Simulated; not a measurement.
# Angle-resolved view of monolayer H-MoSe2

Aim: the bands that angle-resolved photoemission would see on monolayer H-MoSe2, and the vacuum level.

What experiments report for this system:
- Band energy, valence band maximum at K minus that at Gamma: 0.44 eV (micro-ARPES; exfoliated monolayer, graphene cap, graphite support; 110 K; Monolayer on graphite with graphene cap; analyzer energy resolution about 50 meV). “Determination of band offsets, hybridization, and exciton binding in 2D semiconductor heterostructures”, 2017, pmc:5298850.
- Spin–orbit splitting, valence band splitting at K: 180 meV (ARPES (earlier work); monolayer MoSe2; rounded literature value quoted for comparison). Quoted in “Electronic Structure, Surface Doping, and Optical Response in Epitaxial WSe2 Thin Films”, 2016, arxiv:1603.06308.
- Work function, local work function difference between wire and hole regions (not absolute): 0.16 eV (field emission resonance spectroscopy with STM; MBE-grown islands on hBN nanomesh on Ru(0001); 77 K; Work function difference approximated from first field emission resonance peak; modulation imposed by underlying hBN/Ru moiré, not an absolute work function). “Band gap renormalization and work function tuning in MoSe2/hBN/Ru(0001) heterostructures”, 2016, arxiv:1609.01777.

Main program and level: unnamed code; DFT, PBE, plane-wave PAW, default files, scalar-relativistic, in the first sound run; inputs show where later runs differ.

The database entry behind the starting cell has ideal inner coordinates that were not refined, so it need not match the best structure at ambient conditions.

**1. Set-up**

The structure is hexagonal, space group P6_3/mmc (No. 194). The conventional cell has a = 3.288 Å, b = 3.288 Å, c = 12.900 Å, α = 90.00°, β = 90.00°, γ = 120.00°. Mo has 6 Se at 2.49 Å nearest. Nearest to Se lie 3 Mo at 2.49 Å. Farther neighbours and most contacts between anions are not listed.

**2. The crystal that the slab is cut from**

The crystal itself, as given and without relaxation, is the reference for what the surface changes.

Contents of input.yaml:

```yaml
crystal:
  lattice:
    - [3.288, 0.0, 0.0]
    - [-1.644, 2.8474915276, 0.0]
    - [0.0, 0.0, 12.9]
  atoms:
    - { symbol: Mo, position: [0.6666666667, 0.3333333333, 0.75] }
    - { symbol: Mo, position: [0.3333333333, 0.6666666667, 0.25] }
    - { symbol: Se, position: [0.6666666667, 0.3333333333, 0.375] }
    - { symbol: Se, position: [0.3333333333, 0.6666666667, 0.875] }
    - { symbol: Se, position: [0.6666666667, 0.3333333333, 0.125] }
    - { symbol: Se, position: [0.3333333333, 0.6666666667, 0.625] }
kpoints:
  mp_grid: { grid: [12, 12, 2] }
scf:
  occupations: { method: fermi_dirac, width: 0.02 }
  n_extra_bands: 12
hamiltonian:
  xc: pbe
  pseudopotentials: { kind: paw }
output:
  forces: true
  stress: true
  efg: { contact_densities: true }
  dos:
    projected: true
    de: 0.05
    e_range: [-30, 12]
    nscf_kmesh: { grid: [12, 12, 4] }
```

On the command line:

```
$ dft run input.yaml --threads 2 --pin off --max-ram 4096MiB --backend cpu --events-out ev --progress --plain --runs-dir out
```

Numbers of over 12 decimals in the logs are rounded to 6 here.

The log of the run:

```text
scf.n_extra_bands = 12 over 46 filled bands (N_el = 92.0): the run solves 58 bands
Mo: output.efg is read without spin–orbit coupling, which moves field gradients at and beside such atoms by some per cent and up to a factor of two; PAW files take it under magnetization.noncollinear and magnetization.spin_orbit
Engine: dft, aarch64-unknown-linux-gnu
Pseudopotentials: kind: paw
Pseudopotential: Mo, paw, valence charge 14, recommended cutoff 420 eV (normal), Mo.paw
Pseudopotential: Se, paw, valence charge 16, recommended cutoff 420 eV (normal), Se.paw
Functional definition: PBE
  parameter kappa = 0.804
  parameter beta = 0.066725
  exchange = pbe_x(kappa = kappa, mu = beta*pi^2/3)
  correlation = pbe_c(beta = beta)
Crystal: 6 atoms, lattice volume = 120.777 Å³
Basis set: ecut = 420 eV, 2395 PW (Γ), exchange–correlation on 48×48×180 points (8 copies of the dense FFT grid, shifted against one another)
Bands: 58, of which v1, the nominal top of the filled ones, is band 46 counted from 1 (45 counted from 0)
Symmetry: 24 space group operations
Space group: P63/mmc (ITA 194), of the structure as read, at distance tolerance 4.9e-5 Å
k-points: 38 of 288
Non-local potential: Mo, projectors of the file, l = 0: 3, l = 1: 2, l = 2: 2, l = 3: 1
Non-local potential: Se, projectors of the file, l = 0: 2, l = 1: 2, l = 2: 3, l = 3: 1
PAW form: soft (Blöchl's): semilocal exchange-correlation on the pseudo side does not see the compensation charge
PAW one-centre angular grid: Mo, 590 points (default); XC on 64 Gauss nodes
PAW one-centre angular grid: Se, 590 points (default); XC on 64 Gauss nodes
Initial density: superposition of atomic densities (neutral atoms: chi_scale 0, normalization atom), corrected by the library's trained network
Initial wavefunctions: pseudopotential atomic-orbital guess
Functional: x = pbe(κ = 0.804, μ = 0.219515), c = pbe(β = 0.066725)
SCF iter   1: F=—  HF=-31792.206575 eV  |F-HF|=—  |Δ(HF+E_count)|=         —  Δρ=4.89e-3  dr2=7.82e-3  ethr=1.77e-3  ⟨swp⟩=6.3  Hψ=7939  notcnv=0  defer=4
preconditioner: auto → Resta (q_TF=auto, 2.607 Å⁻¹)  ε∞=5.5  [insulator: Δε(μ)=0.895 eV  Ē_g=9.577 eV  σ=0.020 eV  W_gap=1.00  n_scr=40 (ndim 8)  ℏωp=20.3 eV  f_vac=0.059  D(μ)=0.00/eV (n_scr^D=0)  ε∞_Penn≈5.5]
SCF iter   2: F=—  HF=-31792.215477 eV  |F-HF|=—  |Δ(HF+E_count)|=   8.90e-3  Δρ=2.81e-3  dr2=2.49e-3  ethr=8.50e-6  ⟨swp⟩=2.0  Hψ=3641  notcnv=0  defer=149
SCF iter   3: F=—  HF=-31792.219372 eV  |F-HF|=—  |Δ(HF+E_count)|=   3.89e-3  Δρ=1.02e-3  dr2=1.61e-3  ethr=2.70e-6  ⟨swp⟩=2.1  Hψ=3127  notcnv=0  defer=149
SCF iter   4: F=—  HF=-31792.219494 eV  |F-HF|=—  |Δ(HF+E_count)|=   1.22e-4  Δρ=1.04e-4  dr2=8.07e-6  ethr=1.75e-6  ⟨swp⟩=2.1  Hψ=2539  notcnv=0  defer=149
SCF iter   5: F=—  HF=-31792.219486 eV  |F-HF|=—  |Δ(HF+E_count)|=   8.56e-6  Δρ=3.37e-5  dr2=1.43e-6  ethr=8.77e-9  ⟨swp⟩=2.5  Hψ=3733  notcnv=0  defer=149
SCF iter   6: F=—  HF=-31792.219487 eV  |F-HF|=—  |Δ(HF+E_count)|=   1.28e-6  Δρ=8.40e-6  dr2=2.24e-7  ethr=1.55e-9  ⟨swp⟩=2.0  Hψ=2709  notcnv=0  defer=149
SCF iter   7: F=-31792.219487 eV  HF=-31792.219487 eV  |F-HF|=9.30e-9  |Δ(HF+E_count)|=   9.39e-8  Δρ=2.27e-6  dr2=9.56e-9  ethr=1.09e-10  ⟨swp⟩=9.3  Hψ=8148  notcnv=0
SCF 1 converged in 7 iterations: F = -31792.219487 eV  dr2 = 9.56e-9
  greatest PAW one-centre occupation: 1.000 electrons in one spin orbital (limit 2), on the Se atom at site 5 (counted from 0), in its partial waves of l = 2
NSCF: frozen V_eff on 57 k-points
SCF converged after 7 iterations
Free energy (F): -31792.219487 eV
Harris-Foulkes:  -31792.219487 eV  (|F-HF|=9.30e-9)
Internal energy: -31792.219487 eV  (E = F + TS)
E sigma→0 (E₀):  -31792.219487 eV
Fermi energy:    13.005030 eV
--- Per-component energies (eV) ---
  E_band       = -1628.638916
  E_kinetic    = 1365.636144
  E_local      = -12145.318075  (includes V_loc(G=0)·N_el)
  E_nonlocal   = -2095.757293
  E_hartree    = 5758.077492
  E_xc         = -788.294610
  E_vxc        = -856.829773  (∫ρ·V_xc dr)
  E_paw        = -14048.194443  (= ΣΔE_a)
  E_vpaw       = 587.481760  (= ΣTr[D̂ρ^β])
  E_aug_tail   = -0.002290  (compensation charges beyond the density's cutoff)
  E_ewald      = -9838.366413
  E_smearing   = -0.000000  (= −TS)
  E_closure    = -0.000000  (closes the sum)
  Σ components = -31792.219487   (vs F -31792.219487, Δ=0.00e0)
--- Forces (eV/Å), atoms counted from 1 ---
  atom   1  Mo     0.00000000     0.00000000    -0.00000000
  atom   2  Mo    -0.00000000    -0.00000000     0.00000000
  atom   3  Se    -0.00000000    -0.00000000     1.10212115
  atom   4  Se    -0.00000000     0.00000000     1.10212115
  atom   5  Se    -0.00000000    -0.00000000    -1.10212115
  atom   6  Se    -0.00000000     0.00000000    -1.10212115
  max |Σ_I F_I| component: 2.22e-16 eV/Å
--- Stress (GPa, compression-positive) ---
        6.227175       0.000000       0.000000
       -0.000000       6.227175       0.000000
        0.000000       0.000000      11.649378
  P = ⅓ Tr σ = 8.0346 GPa (80.346 kbar)
--- PAW observables at the nuclei: V_zz in 10²¹ V/m², potentials from the cell's mean, atoms counted from 1 ---
  atom   1  Mo V_zz =    -8.290012   η = 0.0000   by run symmetry: allowed
            electrostatic potential = -6352.841026 V   contact ρ = 595250.701196 e/Å³
  atom   2  Mo V_zz =    -8.290012   η = 0.0000   by run symmetry: allowed
            electrostatic potential = -6352.841026 V   contact ρ = 595250.701196 e/Å³
  atom   3  Se V_zz =   -11.434299   η = 0.0000   by run symmetry: allowed
            electrostatic potential = -4714.213036 V   contact ρ = 262887.002579 e/Å³
  atom   4  Se V_zz =   -11.434299   η = 0.0000   by run symmetry: allowed
            electrostatic potential = -4714.213036 V   contact ρ = 262887.002579 e/Å³
  atom   5  Se V_zz =   -11.434299   η = 0.0000   by run symmetry: allowed
            electrostatic potential = -4714.213036 V   contact ρ = 262887.002579 e/Å³
  atom   6  Se V_zz =   -11.434299   η = 0.0000   by run symmetry: allowed
            electrostatic potential = -4714.213036 V   contact ρ = 262887.002579 e/Å³
--- Band table (eV; the first three rows and the last of 38) ---
  k-point 0: bands = [... 42 lower, 10.7574, 11.5062, 11.7089, 12.5873, 14.9952, 14.9952, 15.0459, 15.0459, ... 8 higher]
  k-point 1: bands = [... 42 lower, 10.7380, 10.7380, 12.3914, 12.3914, 15.0125, 15.0125, 15.0125, 15.0125, ... 8 higher]
  k-point 2: bands = [... 42 lower, 10.8189, 11.5161, 11.8724, 12.4134, 14.7718, 14.7995, 14.9595, 15.0788, ... 8 higher]
  k-point 37: bands = [... 42 lower, 9.9793, 9.9793, 12.0019, 12.0019, 13.4772, 13.4772, 14.7971, 14.7971, ... 8 higher]
```

It took 14 s on 2 threads of Arm Neoverse V2, shared host; peak memory 0.56 GiB.

In the SCF lines HF is the Harris–Foulkes energy and dr2 the Hartree energy of the density residual, in eV; the loop may stop once dr2 is under the threshold and the program's other checks hold. Hψ counts applications of the Hamiltonian.

This step gave:

```
free energy                                    : -31792.2195 eV
Fermi energy                                   : 13.01 eV
symmetry operations                            : 24
pressure                                       : 8.035 GPa
gap on the k-mesh                              : 0.8881 eV
zero of energy                                 : valence-band maximum
share of occupied states in no projected shell : 0.0092 of the occupied states in the window
```

This run's widths, added to any smearing of the DOS itself: Gaussian 0.1 eV, Lorentzian 0.05 eV plus 0.03 an eV of depth. Table of intensity by binding energy, zero at the valence-band maximum; values in % of the maximum within 13 eV:

| binding energy (eV) | 60 eV | 1486.7 eV | 5414.7 eV | 5950 eV |
| --- | --- | --- | --- | --- |
| -1 | 0.505 | 0.600 | 0.293 | 0.275 |
| 0 | 2.10 | 2.18 | 0.928 | 0.864 |
| 1 | 67.8 | 61.6 | 21.7 | 19.8 |
| 2 | 44.6 | 63.4 | 30.7 | 28.6 |
| 3 | 42.2 | 47.9 | 20.2 | 18.7 |
| 4 | 39.8 | 53.6 | 26.8 | 25.2 |
| 5 | 23.9 | 33.8 | 16.8 | 15.7 |
| 6 | 29.9 | 42.4 | 21.0 | 19.7 |
| 7 | 1.80 | 2.58 | 1.42 | 1.35 |
| 8 | 0.754 | 1.12 | 0.758 | 0.733 |
| 9 | 0.586 | 0.937 | 0.780 | 0.767 |
| 10 | 0.672 | 1.15 | 1.12 | 1.11 |
| 11 | 1.14 | 2.07 | 2.18 | 2.18 |
| 12 | 3.74 | 6.85 | 7.49 | 7.49 |
| 13 | 49.2 | 90.5 | 99.8 | 99.8 |
| 14 | 15.2 | 30.9 | 35.5 | 35.5 |
| 15 | 4.06 | 8.37 | 9.75 | 9.77 |
| 16 | 0.882 | 1.72 | 1.93 | 1.93 |

The spectra weight each projected shell by its atomic cross section (Dirac–Hartree–Slater) and angular factor, for linear light with the analyser at 54.7° from the polarisation. Broadening, on top of any smearing of the DOS itself: a Gaussian of 0.1 eV and a Lorentzian of 0.05 eV plus 0.03 times the binding energy (full widths), Fermi edge at 77 K. Curves are cut 10 eV under the photon energy, above any shell that the free atom's threshold puts out of reach, or at the lower edge of the window: 16.6 eV at 60 eV, 16.6 eV at 1486.7 eV, 16.6 eV at 5414.7 eV and 16.6 eV at 5950 eV. Dipole terms alone, which is rough above 3 keV; no background, satellites or final-state effects.

How the area divides among the shells (%):

```
shell  60 eV  1486.7 eV  5414.7 eV  5950 eV
Mo 5s    0.6        0.8        1.6      1.7
Mo 4d   63.9       31.4       10.7      9.6
Se 4s   16.6       27.2       51.3     53.3
Se 4p   18.9       40.5       36.2     35.2
```

**3. Relaxation**

System of this step: MoSe2. The cell holds 3 atoms: 2 Se and 1 Mo. Cell: a = 3.288 Å, b = 3.288 Å, c = 18.225 Å, α = 90.0°, β = 90.0°, γ = 120.0°. It derives from MoSe2. How the cell was made: sheets cut from a layered crystal; 1 sheet. Regions: L1, 1 atom (1 Se); L2, 1 atom (1 Mo); L3, 1 atom (1 Se). Vacuum lies along c.

Levels and vacuum steps follow bond lengths, so the atoms are relaxed first. A dispersion term is on.

Contents of input.yaml:

```yaml
crystal:
  lattice:
    - [3.288, 0.0, 0.0]
    - [-1.644, 2.847491528, 0.0]
    - [0.0, 0.0, 18.225]
  atoms:
    - { symbol: Se, position: [0.666666667, 0.333333333, 0.588477366] }
    - { symbol: Mo, position: [0.333333333, 0.666666667, 0.5] }
    - { symbol: Se, position: [0.666666667, 0.333333333, 0.411522634] }
kpoints:
  mp_grid: { grid: [6, 6, 1] }
scf:
  occupations: { method: fermi_dirac, width: 0.02 }
  n_extra_bands: 8
hamiltonian:
  xc: pbe
  pseudopotentials: { kind: paw }
  dispersion: d3bj
output:
  forces: true
  write_potential: true
  volumetric_format: []
relax:
  f_tol: 0.03
  max_steps: 45
```

The log of the run:

```text
[...]
Crystal: 3 atoms, lattice volume = 170.633 Å³
Basis set: ecut = 420 eV, 3397 PW (Γ), exchange–correlation on 48×48×250 points (8 copies of the dense FFT grid, shifted against one another)
Bands: 31, of which v1, the nominal top of the filled ones, is band 23 counted from 1 (22 counted from 0)
Symmetry: 12 space group operations
[...]
k-points: 7 of 36 (time reversal used)
[...]
SCF iter   1: F=—  HF=-15897.187133 eV  |F-HF|=—  |Δ(HF+E_count)|=         —  Δρ=2.98e-3  dr2=4.00e-3  ethr=1.77e-3  ⟨swp⟩=8.9  Hψ=1074  notcnv=0
[...]
SCF iter   6: F=-15897.194169 eV  HF=-15897.194170 eV  |F-HF|=4.91e-7  |Δ(HF+E_count)|=   5.00e-7  Δρ=1.83e-5  dr2=8.81e-7  ethr=1.03e-8  ⟨swp⟩=12.0  Hψ=1877  notcnv=0
SCF 1 converged in 6 iterations: F = -15897.194169 eV  dr2 = 8.81e-7
[...]
relax step   1: F+E_penalty+E_count = -15897.19416944 eV  Δ(F+E_penalty+E_count) = +0.000e0 eV  max|allowed force component| = 1.085e0 eV/Å  Δτ_max = 0.0000 Å  (6 SCF iters, dr2 threshold 2.25e-5 eV, accepted)
[...]
iter 1 solved again at ethr=2.19e-4 eV; its pass at ethr=3.10e-3 eV (dr2=1.01e-1 eV) is discarded
[...]
SCF iter   6: F=-15897.202783 eV  HF=-15897.202783 eV  |F-HF|=1.10e-7  |Δ(HF+E_count)|=   7.39e-6  Δρ=4.93e-5  dr2=1.96e-6  ethr=6.78e-8  ⟨swp⟩=12.1  Hψ=1855  notcnv=0
SCF 2 converged in 6 iterations: F = -15897.202783 eV  dr2 = 1.96e-6
[...]
relax step   2: F+E_penalty+E_count = -15897.20278286 eV  Δ(F+E_penalty+E_count) = -8.613e-3 eV  max|allowed force component| = 9.056e-1 eV/Å  Δτ_max = 0.1203 Å  (6 SCF iters, dr2 threshold 7.36e-5 eV, accepted)
SCF iter   1: F=—  HF=-15897.262345 eV  |F-HF|=—  |Δ(HF+E_count)|=         —  Δρ=2.97e-3  dr2=2.32e-2  ethr=5.96e-4  ⟨swp⟩=3.9  Hψ=515  notcnv=0  defer=27
[...]
SCF iter   5: F=-15897.257883 eV  HF=-15897.257881 eV  |F-HF|=1.82e-6  |Δ(HF+E_count)|=   5.95e-6  Δρ=9.98e-5  dr2=7.10e-6  ethr=1.11e-7  ⟨swp⟩=11.3  Hψ=1762  notcnv=0
SCF 3 converged in 5 iterations: F = -15897.257883 eV  dr2 = 7.10e-6
relax step   3: F+E_penalty+E_count = -15897.25788317 eV  Δ(F+E_penalty+E_count) = -5.510e-2 eV  max|allowed force component| = 7.750e-2 eV/Å  Δτ_max = 0.0642 Å  (5 SCF iters, dr2 threshold 5.13e-5 eV, accepted)
SCF iter   1: F=—  HF=-15897.258413 eV  |F-HF|=—  |Δ(HF+E_count)|=         —  Δρ=2.07e-4  dr2=1.18e-4  ethr=2.67e-6  ⟨swp⟩=2.1  Hψ=410  notcnv=0  defer=27
[...]
SCF iter   5: F=-15897.258238 eV  HF=-15897.258238 eV  |F-HF|=1.08e-8  |Δ(HF+E_count)|=   2.03e-7  Δρ=4.05e-6  dr2=2.49e-8  ethr=2.17e-10  ⟨swp⟩=9.0  Hψ=1449  notcnv=0
SCF 4 converged in 5 iterations: F = -15897.258238 eV  dr2 = 2.49e-8
relax step   4: F+E_penalty+E_count = -15897.25823772 eV  Δ(F+E_penalty+E_count) = -3.545e-4 eV  max|allowed force component| = 9.062e-4 eV/Å  Δτ_max = 0.0047 Å  (5 SCF iters, accepted)
NSCF: frozen V_eff on 7 k-points
the band table was solved once a step of the walk had ended and its energy, with any forces and stress, was formed, with the checks that follow a solve (1389 applications of the Hamiltonian). They found nothing against the state; the energy, forces and stress were not computed again (output.eigenvalues in the input reference)
SCF converged after 5 iterations
Free energy (F): -15897.258238 eV
[...]
Internal energy: -15897.258238 eV  (E = F + TS)
E sigma→0 (E₀):  -15897.258238 eV
Fermi energy:    1.637100 eV
[...]
--- Forces (eV/Å), atoms counted from 1 ---
  atom   1  Se     0.00000000    -0.00000000    -0.00090625
  atom   2  Mo     0.00000000     0.00000000     0.00000000
  atom   3  Se     0.00000000    -0.00000000     0.00090625
  max |Σ_I F_I| component: 2.95e-17 eV/Å
--- Band table (eV; the first three rows and the last of 7) ---
  k-point 0: bands = [... 19 lower, -1.0530, -0.2447, -0.2447, 0.5264, 3.7776, 3.7776, 4.0082, 4.0082, ... 4 higher]
  k-point 1: bands = [... 19 lower, -0.8692, -0.7798, -0.1693, 0.3588, 2.9321, 3.2226, 3.5154, 4.2441, ... 4 higher]
  k-point 2: bands = [... 19 lower, -1.5676, -0.8464, -0.1571, -0.1020, 2.8016, 2.9077, 3.8910, 4.7797, ... 4 higher]
  k-point 6: bands = [... 19 lower, -2.5372, -2.1192, -1.3045, 0.8704, 2.4061, 3.4182, 3.9848, 5.3190, ... 4 higher]
--- Relaxed structure (4 steps of the walk, 4 accepted, 0 SCFs on fresh bases) ---
  F+E_penalty+E_count = -15897.25823772 eV   max|allowed force component| = 9.062e-4 eV/Å
  atoms:
    - { symbol: Se, position: [0.666667, 0.333333, 0.591810] }
    - { symbol: Mo, position: [0.333333, 0.666667, 0.5] }
    - { symbol: Se, position: [0.666667, 0.333333, 0.408190] }
```

The job ended after 4.6 s (2 threads; peak memory 0.39 GiB; 8.7 s of CPU time).

Step by step:

```csv
step,energy less that of the first step (eV),largest force component (eV/Å)
1,0.0000,1.0853
2,-0.0086,0.9056
3,-0.0637,0.0775
4,-0.0641,0.0009
```

Forces are held to the 12 operations that the run works with; a distortion that breaks them can't arise in this run.

The atoms that moved most (Å):

```csv
atom,dx,dy,dz,length
Se1,0.000,0.000,0.061,0.061
Se3,0.000,0.000,-0.061,0.061
```

Final coordinates:

```xyz
3
Lattice="3.2880 0.0000 0.0000 -1.6440 2.8475 0.0000 0.0000 0.0000 18.2250" Properties=species:S:1:pos:R:3
Se    1.6440    0.9492   10.7857
Mo    0.0000    1.8983    9.1125
Se    1.6440    0.9492    7.4393
```

A gap read on the k-mesh alone can miss the band edges.

This step gave:

| Property | Result |
| --- | --- |
| free energy | -15897.2582 eV |
| Fermi energy | 1.637 eV |
| symmetry operations | 12 |
| gap on the k-mesh | 1.536 eV |
| ionisation potential, upper face | 5.283 eV |
| upper vacuum level less the lowest empty level (Kohn–Sham affinity) | 3.748 eV |
| ionisation potential, lower face | 5.283 eV |

The relaxation ends 21 meV an atom lower, with a largest force component of 9.1e-4 eV/Å.

(Part 1 of 4 ends here.)

[Logs are printed without paths, hosts, clocks, repeated set-up lines and the standing remarks that a program may print on its own settings, such as how far it seeks lower states.]

[Hosts, paths, dates, database ids (printed as entryN), source tags and the programs' standing remarks are cut or masked in the printed files.]

[Maps of the electrostatic potential energy from the program leave out the sawtooth potential of an applied field or a dipole correction, so their vacuum need not be flat; work functions include it.]
